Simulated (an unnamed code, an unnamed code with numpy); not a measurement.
# ZnO (zincite): pressure against V/V0, fitted and tested on a withheld row

System: ZnO (zincite), 2 Zn and 2 O in the cell, space group P6_3mc. Cell as run: a = 3.235, b = 3.235, c = 5.211 Å, angles 90.0, 90.0, 120.0°, 4 atoms. From the study “ZnO (zincite): band edges against volume”.

Method: DFT r2SCAN, scalar-relativistic, plane waves, PAW; PAW set soft_1 (unnamed code). Settings shared by all rows: cutoff 600 eV, 9×9×4 k-mesh. A parabola through the 5 volumes nearest rest with the conduction minimum at Γ gives dE_g/dlnV = -1.48 eV at V/V0 = 1, and the pressures give a bulk modulus of 150 GPa there, so the gap moves by 10 meV/GPa. Semilocal functionals usually give gaps that are too small, and light masses that are too light along with them.

Computed values, one withheld:

| V/V0 | pressure (GPa) |
| --- | --- |
| 0.88 | 25.34 |
| 0.91 | 17.36 |
| 0.94 | ? |
| 0.96 | 6.68 |
| 0.98 | 3.16 |
| 1 | 0.00 |
| 1.02 | -2.83 |
| 1.04 | -5.38 |
| 1.06 | -7.66 |

**Question.** What pressure should the row at V/V0 = 0.94 hold? Fit a suitable law to the other rows.

**Law.** The bulk modulus is B = −dP/d ln V, and it changes with volume, so the pressure is fitted as a parabola in u = ln(V/0.98). In symbols, P = c0 + c1 u + c2 u², with pressure in GPa.

**Fit.** Least squares on 8 rows gives c0 = 3.1483, c1 = -165.794 and c2 = 369.121.

| V/V0 | u | computed | fit | computed − fit |
| --- | --- | --- | --- | --- |
| 0.88 | -0.10763 | 25.34 | 25.269 | 0.071 |
| 0.91 | -0.074108 | 17.36 | 17.462 | -0.102 |
| 0.96 | -0.020619 | 6.68 | 6.724 | -0.044 |
| 0.98 | 0 | 3.16 | 3.148 | 0.012 |
| 1 | 0.020203 | 0.00 | -0.051 | 0.051 |
| 1.02 | 0.040005 | -2.83 | -2.894 | 0.064 |
| 1.04 | 0.059423 | -5.38 | -5.400 | 0.020 |
| 1.06 | 0.078472 | -7.66 | -7.589 | -0.071 |

At V = 0.98, where u = 0, the slope gives B = −dP/d ln V = 166 GPa. The fit crosses zero pressure at u = 0.0199, V = 0.9997.

**Prediction.** At V/V0 = 0.94, u = -0.041673, so the law predicts 10.698 GPa. The computed value is 10.60 GPa, 0.098 below the prediction (0.9 % of it). The row lies between fitted rows, so this is an interpolation. The miss is 1.6 times the rms residual of the fit, 0.061.

Wall times in the study that this comes from, which may hold more runs than are used here (unnamed code, r2SCAN, ZnO, 4 atoms, cutoff 600 eV), all on 4 threads of Intel Xeon at 2.50GHz (Skylake/Cascade Lake), shared host:

| run | k-mesh | dense mesh | runs | wall time |
| --- | --- | --- | --- | --- |
| SCF | 6×6×4 | – | 1 | 4.4 s |
| cell relaxation | 9×9×4 | – | 11 | 14 to 39 s each |
| SCF, dense-mesh levels and bands, from a saved state | 9×9×4 | 18×18×8 | 7 | 23 to 26 s each |
| SCF and states at listed k-points, from a saved state | 9×9×4 | – | 9 | 14 to 17 s each |
| SCF, dense-mesh levels and bands, from a saved state | 9×9×4 | 12×12×8 | 2 | 17 to 18 s each |

Each time is that of one step. Some steps read the files of earlier runs, which need not all be listed here.

[Hosts, paths, dates, database ids (printed as entryN), source tags and the programs' standing remarks are cut or masked in the printed files.]
